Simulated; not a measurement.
# AlN (Fm-3m): from the cell to its phonons

Wanted: vibrations and spectra of AlN (Fm-3m); the cell is already relaxed. After the zone centre comes a 4×4×4 q mesh on a 12×12×12 k mesh.

Method: DFT LDA, scalar-relativistic, plane waves, PAW; PAW set soft_1.

**1. Set-up**

Symmetry: Fm-3m, No. 225, cubic system. Conventional cell: a = 4.010 Å, b = 4.010 Å, c = 4.010 Å, α = 90.00°, β = 90.00°, γ = 90.00°. Al has 6 N at 2.01 Å nearest. Nearest to N lie 6 Al at 2.01 Å. Farther neighbours and most contacts between anions are not listed.

Structure file:

```cif
data_structure
_symmetry_space_group_name_H-M 'Fm-3m'
_symmetry_Int_Tables_number 225
_cell_length_a 4.0102
_cell_length_b 4.0102
_cell_length_c 4.0102
_cell_angle_alpha 90.000
_cell_angle_beta 90.000
_cell_angle_gamma 90.000
_cell_volume 64.49
loop_
_atom_site_label
_atom_site_type_symbol
_atom_site_symmetry_multiplicity
_atom_site_Wyckoff_symbol
_atom_site_fract_x
_atom_site_fract_y
_atom_site_fract_z
_atom_site_occupancy
Al1 Al 4 b 0.50000 0.00000 0.00000 1
N1 N 4 a 0.00000 0.00000 0.00000 1
```

**2. Zone-centre response**

The cell comes from relaxations at this level that are not shown. The zone centre comes first: it holds the modes that light can see, as far as symmetry allows. The response to a homogeneous field gives the Born charges and the dielectric tensor.

input.yaml

```yaml
crystal:
  lattice:
    - [0.0, 2.0050964203, 2.0050964203]
    - [2.0050964203, 0.0, 2.0050964203]
    - [2.0050964203, 2.0050964203, 0.0]
  atoms:
    - { symbol: Al, position: [0.5, 0.5, 0.5] }
    - { symbol: "N", position: [0.0, 0.0, 0.0] }
kpoints:
  mp_grid: { grid: [12, 12, 12] }
hamiltonian:
  xc: lda
  pseudopotentials: { kind: paw, paw: { folder: soft_1 }, xc_functional: pbe }
scf:
  occupations: { method: fixed }
output:
  eigenvalues: true
phonons:
  method: dfpt
  dielectric: true
  rigid_motions: translations
```

On the command line:

```
$ dft run input.yaml --threads 4 --pin off --max-ram 10240MiB --backend cpu --events-out ev --progress --plain --runs-dir out
```

Numbers of over 12 decimals in the logs are rounded to 6 here.

What it wrote:

```text
Engine: dft, aarch64-unknown-linux-gnu
Pseudopotentials: kind: paw
Pseudopotential: Al, paw, valence charge 3, recommended cutoff 420 eV (normal), soft_1/Al.paw
Pseudopotential: N, paw, valence charge 5, recommended cutoff 420 eV (normal), soft_1/N.paw
Functional definition: SPW92
  exchange = slater_x
  correlation = pw_c
Crystal: 2 atoms, lattice volume = 16.123 Å³
Basis set: ecut = 420 eV, 331 PW (Γ), exchange–correlation on 40×40×40 points (8 copies of the dense FFT grid, shifted against one another)
Bands: 8, of which v1, the nominal top of the filled ones, is band 4 counted from 1 (3 counted from 0)
Symmetry: 48 space group operations
k-points: 163 of 1728 (irreducible under 8 space group operations, time reversal used)
Non-local potential: Al, projectors of the file, l = 0: 2, l = 1: 2, l = 2: 1
Non-local potential: N, projectors of the file, l = 0: 2, l = 1: 2, l = 2: 1
PAW form: soft (Blöchl's): semilocal exchange-correlation on the pseudo side does not see the compensation charge
PAW frozen core: Al, regenerated for the run's functional, and the local potential with it (the file was generated under x = pbe(κ = 0.804, μ = 0.219515), c = pbe(β = 0.066725))
PAW frozen core: N, regenerated for the run's functional, and the local potential with it (the file was generated under x = pbe(κ = 0.804, μ = 0.219515), c = pbe(β = 0.066725))
PAW one-centre angular grid: Al, 110 points (default); XC on 64 Gauss nodes
PAW one-centre angular grid: N, 110 points (default); XC on 64 Gauss nodes
Initial density: superposition of atomic densities (chi_scale 0.1, normalization cell, long waves kept (reshape's long-wave potential 0.00 eV rms))
Initial wavefunctions: pseudopotential atomic-orbital guess
Functional: x = slater, c = lda
SCF iter   1: F=—  HF=-890.756156 eV  |F-HF|=—  |Δ(HF+E_count)|=         —  Δρ=1.31e-1  dr2=3.08e0  ethr=3.10e-3  ⟨swp⟩=4.0  Hψ=8194  notcnv=0  defer=243
preconditioner: auto → none  [insulator: Δε(μ)=6.715 eV  Ē_g=17.790 eV  n_scr=0 (ndim 8)  ℏωp=26.2 eV  f_vac=0.000  ε∞_Penn≈3.2]
SCF iter   2: F=—  HF=-889.785707 eV  |F-HF|=—  |Δ(HF+E_count)|=   9.70e-1  Δρ=6.31e-2  dr2=3.38e-1  ethr=3.10e-3  ⟨swp⟩=2.7  Hψ=4041  notcnv=0  defer=93
SCF iter   3: F=—  HF=-889.677851 eV  |F-HF|=—  |Δ(HF+E_count)|=   1.08e-1  Δρ=2.00e-2  dr2=3.12e-2  ethr=3.10e-3  ⟨swp⟩=2.4  Hψ=2349  notcnv=0  defer=293
SCF iter   4: F=—  HF=-889.663327 eV  |F-HF|=—  |Δ(HF+E_count)|=   1.45e-2  Δρ=6.38e-4  dr2=2.27e-5  ethr=3.90e-4  ⟨swp⟩=2.0  Hψ=1661  notcnv=0  defer=313
SCF iter   5: F=—  HF=-889.663327 eV  |F-HF|=—  |Δ(HF+E_count)|=   4.20e-7  Δρ=1.17e-4  dr2=9.66e-7  ethr=2.83e-7  ⟨swp⟩=2.0  Hψ=1942  notcnv=0  defer=108
SCF iter   6: F=—  HF=-889.663327 eV  |F-HF|=—  |Δ(HF+E_count)|=   2.37e-7  Δρ=4.49e-6  dr2=1.48e-9  ethr=1.21e-8  ⟨swp⟩=2.0  Hψ=1692  notcnv=0  defer=2
SCF iter   7: F=-889.663327 eV  HF=-889.663327 eV  |F-HF|=4.09e-12  |Δ(HF+E_count)|=  3.31e-10  Δρ=2.68e-7  dr2=7.75e-12  ethr=1.25e-12  ⟨swp⟩=6.4  Hψ=7075  notcnv=0
SCF 1 converged in 7 iterations: F = -889.663327 eV  dr2 = 7.75e-12
  greatest PAW one-centre occupation: 0.780 electrons in one spin orbital (limit 2), on the N atom at site 1 (counted from 0), in its partial waves of l = 0
NSCF: frozen V_eff on 1 k-points
DFPT response loops at Γ: preconditioner auto → none (the input reference at scf.mixing.eps_inf says where Resta's filter doesn't serve); β = 0.50; Broyden in place of MSR1
SCF converged after 7 iterations
Free energy (F): -889.663327 eV
Harris-Foulkes:  -889.663327 eV  (|F-HF|=4.09e-12)
Internal energy: -889.663327 eV  (E = F + TS)
E sigma→0 (E₀):  -889.663327 eV
Fermi energy:    11.282477 eV
--- Per-component energies (eV) ---
  E_band       = 38.924141
  E_kinetic    = 160.917582
  E_local      = -153.869008  (includes V_loc(G=0)·N_el)
  E_nonlocal   = 45.473757
  E_hartree    = 60.396664
  E_xc         = -99.780173
  E_vxc        = -109.064590  (∫ρ·V_xc dr)
  E_paw        = -564.370658  (= ΣΔE_a)
  E_vpaw       = -25.327747  (= ΣTr[D̂ρ^β])
  E_aug_tail   = 0.000784  (compensation charges beyond the density's cutoff)
  E_ewald      = -338.568035
  E_core_change = 0.135761  (= ΣΔE_core)
  E_smearing   = -0.000000  (= −TS)
  E_closure    = 0.000000  (closes the sum)
  Σ components = -889.663327   (vs F -889.663327, Δ=0.00e0)
--- Band table (eV; the first three rows and the last of 163) ---
  k-point 0: bands = ["-6.3358", "11.2825", "11.2825", "11.2825", "17.3951", "23.3280", "23.3280", "23.3280"]
  k-point 1: bands = ["-6.1884", "10.5587", "11.1916", "11.1916", "17.8326", "22.6600", "23.5555", "23.5555"]
  k-point 2: bands = ["-5.7548", "8.8901", "10.9564", "10.9564", "18.4505", "22.0240", "23.9145", "23.9145"]
  k-point 162: bands = ["-1.6935", "5.4294", "5.4294", "7.2764", "19.4810", "22.0215", "22.0215", "23.6853"]
--- Phonons (Γ-DFPT): 2 representative perturbations + reference, on 163 of 1728 k-points (Σ response iterations 7) ---
  k mesh reduced under 8 symmetry operations, with k and −k counted as one. Each operation leaves every solved perturbation unchanged. A smaller set is not considered because the run solves the response to a homogeneous field
  ASR residual: 2.018e-4 → 0.000e0 eV/Å²; symmetrization residual: 5.286e-7 eV/Å²
  ASR residual per site (eV/Å²): 9.97e-6 2.02e-4
  Γ frequencies (cm⁻¹): 0.00 0.00 0.00 478.11 478.11 478.11
  ε∞ (high-frequency dielectric tensor):
        5.036662    -0.000000     0.000000
        0.000000     5.036662    -0.000000
        0.000000     0.000000     5.036662
  ε⁰ (static dielectric tensor: ions relaxed, cell fixed):
       17.670710    -0.000000    -0.000000
        0.000000    17.670710    -0.000000
       -0.000000    -0.000000    17.670710
  ε⁰ − ε∞ (ionic part):
       12.634048     0.000000    -0.000000
        0.000000    12.634048    -0.000000
       -0.000000    -0.000000    12.634048
  softest optical mode at Γ: 478.11 cm⁻¹; the repairs (sum rule, projections) moved no ω² at Γ by more than (1.99 cm⁻¹)²
  Born effective charges Z* (e; rows j = field, columns β = displacement):
    site 0:
         2.95382    0.00000   -0.00000
        -0.00000    2.95382   -0.00000
        -0.00000   -0.00000    2.95382
    site 1:
        -2.95382   -0.00000    0.00000
         0.00000   -2.95382    0.00000
         0.00000    0.00000   -2.95382
  Z* charge neutrality: 2.652e-6 e pre-enforcement
  k-mesh period / interband length: 34.0 Å / 1.64 Å = 20.78 at k = (0.0000, -0.5000, -0.5000), direct gap 7.582 eV — 14 or more, which is no proof of convergence
  optical modes at Γ without the LO–TO term, one row a degenerate level:
      ω (cm⁻¹)  modes    IR ((D/Å)²/amu)
        478.11      3            65.4942
  optical modes at Γ + LO–TO along q̂ = [1.0000, 0.0000, 0.0000]:
      ω (cm⁻¹)  modes    IR ((D/Å)²/amu)
        478.11      2            43.6628
        895.54      1            21.8314
  optical modes at Γ + LO–TO along q̂ = [0.0000, 1.0000, 0.0000]:
      ω (cm⁻¹)  modes    IR ((D/Å)²/amu)
        478.11      2            43.6628
        895.54      1            21.8314
  optical modes at Γ + LO–TO along q̂ = [0.0000, 0.0000, 1.0000]:
      ω (cm⁻¹)  modes    IR ((D/Å)²/amu)
        478.11      2            43.6628
        895.54      1            21.8314
```

Wall time 3.1 s (4 threads of Arm Neoverse V1, shared host); peak memory 0.33 GiB.

Reading the cycles: dr2 is the Hartree energy of the density residual (eV), the measure of convergence; HF is the Harris–Foulkes estimate of the energy, which meets the free energy F at convergence.

This step gave:

```
gap on the k-mesh                                       : 4.711 eV
volume per atom                                         : 8.061 Å³
sum-rule residual before enforcement                    : 2.02e-4 eV/Å²
miss of the charge sum rule                             : 2.65e-6 e
point group                                             : m-3m
highest optical mode at the zone centre (no LO-TO term) : 478.1 cm⁻¹
lowest optical zone-centre mode                         : 478.1 cm⁻¹
mean high-frequency dielectric constant                 : 5.037
largest Born charge (third of the trace)                : 2.954 e
mean static dielectric constant                         : 17.67
top of the zone-centre spectrum with the field          : 895.5 cm⁻¹
```

Without the LO-TO term. Patterns of degenerate modes are one choice out of their space. The modes at Γ (shares of kinetic energy by element, %):

```tsv
mode	frequency (cm⁻¹)	symmetry	Al %	N %
1	0.0	acoustic	66	34
2	0.0	acoustic	66	34
3	0.0	acoustic	66	34
4	478.1	T1u	34	66
5	478.1	T1u	34	66
6	478.1	T1u	34	66
```

Displacements in mode 5 (478.1 cm⁻¹), the largest set to 1:
```
Al1  0.00 -0.52  0.00
N2   0.00  1.00  0.00
```

Optical modes at the zone centre, without and with the macroscopic field of the longitudinal modes; each column is sorted by frequency, so a row need not hold one and the same mode. Modes with and without the field, by row:

```tsv
rank among optical modes	no field (cm⁻¹)	q along (1, 0, 0) (cm⁻¹)
1	478.1	478.1
2	478.1	478.1
3	478.1	895.5
```

Born charge (rows field, columns displacement) (e), principal values of the symmetric part by kind of site:

```tsv
atom	atoms with these values	low	middle	high	mean
Al1	1	2.95	2.95	2.95	2.95
N2	1	-2.95	-2.95	-2.95	-2.95
```

In full for Al1:

```
2.95 0.00 0.00
0.00 2.95 0.00
0.00 0.00 2.95
```

High-frequency dielectric tensor:

```
5.04 0.00 0.00
0.00 5.04 0.00
0.00 0.00 5.04
```

Static dielectric tensor (ions relaxed, fixed cell):

```
17.67  0.00  0.00
 0.00 17.67  0.00
 0.00  0.00 17.67
```

Transverse modes. Lines of the infrared spectrum (strongest = 100):

```tsv
position (cm⁻¹)	label	relative intensity
478	T1u	100
```

Before it was imposed, the acoustic sum rule was missed by 2.0e-4 eV/Å² and the charge sum rule by 2.7e-6 e. Small misses are needed for a sound result but don't prove that mesh and cutoff are converged. The lowest optical mode is real, 478 cm⁻¹.

[end of part 1 of 2]

[Logs are printed without paths, hosts, clocks, repeated set-up lines and the standing remarks that a program may print on its own settings, such as how far it seeks lower states.]

[Hosts, paths, dates, database ids (printed as entryN), source tags and the programs' standing remarks are cut or masked in the printed files.]
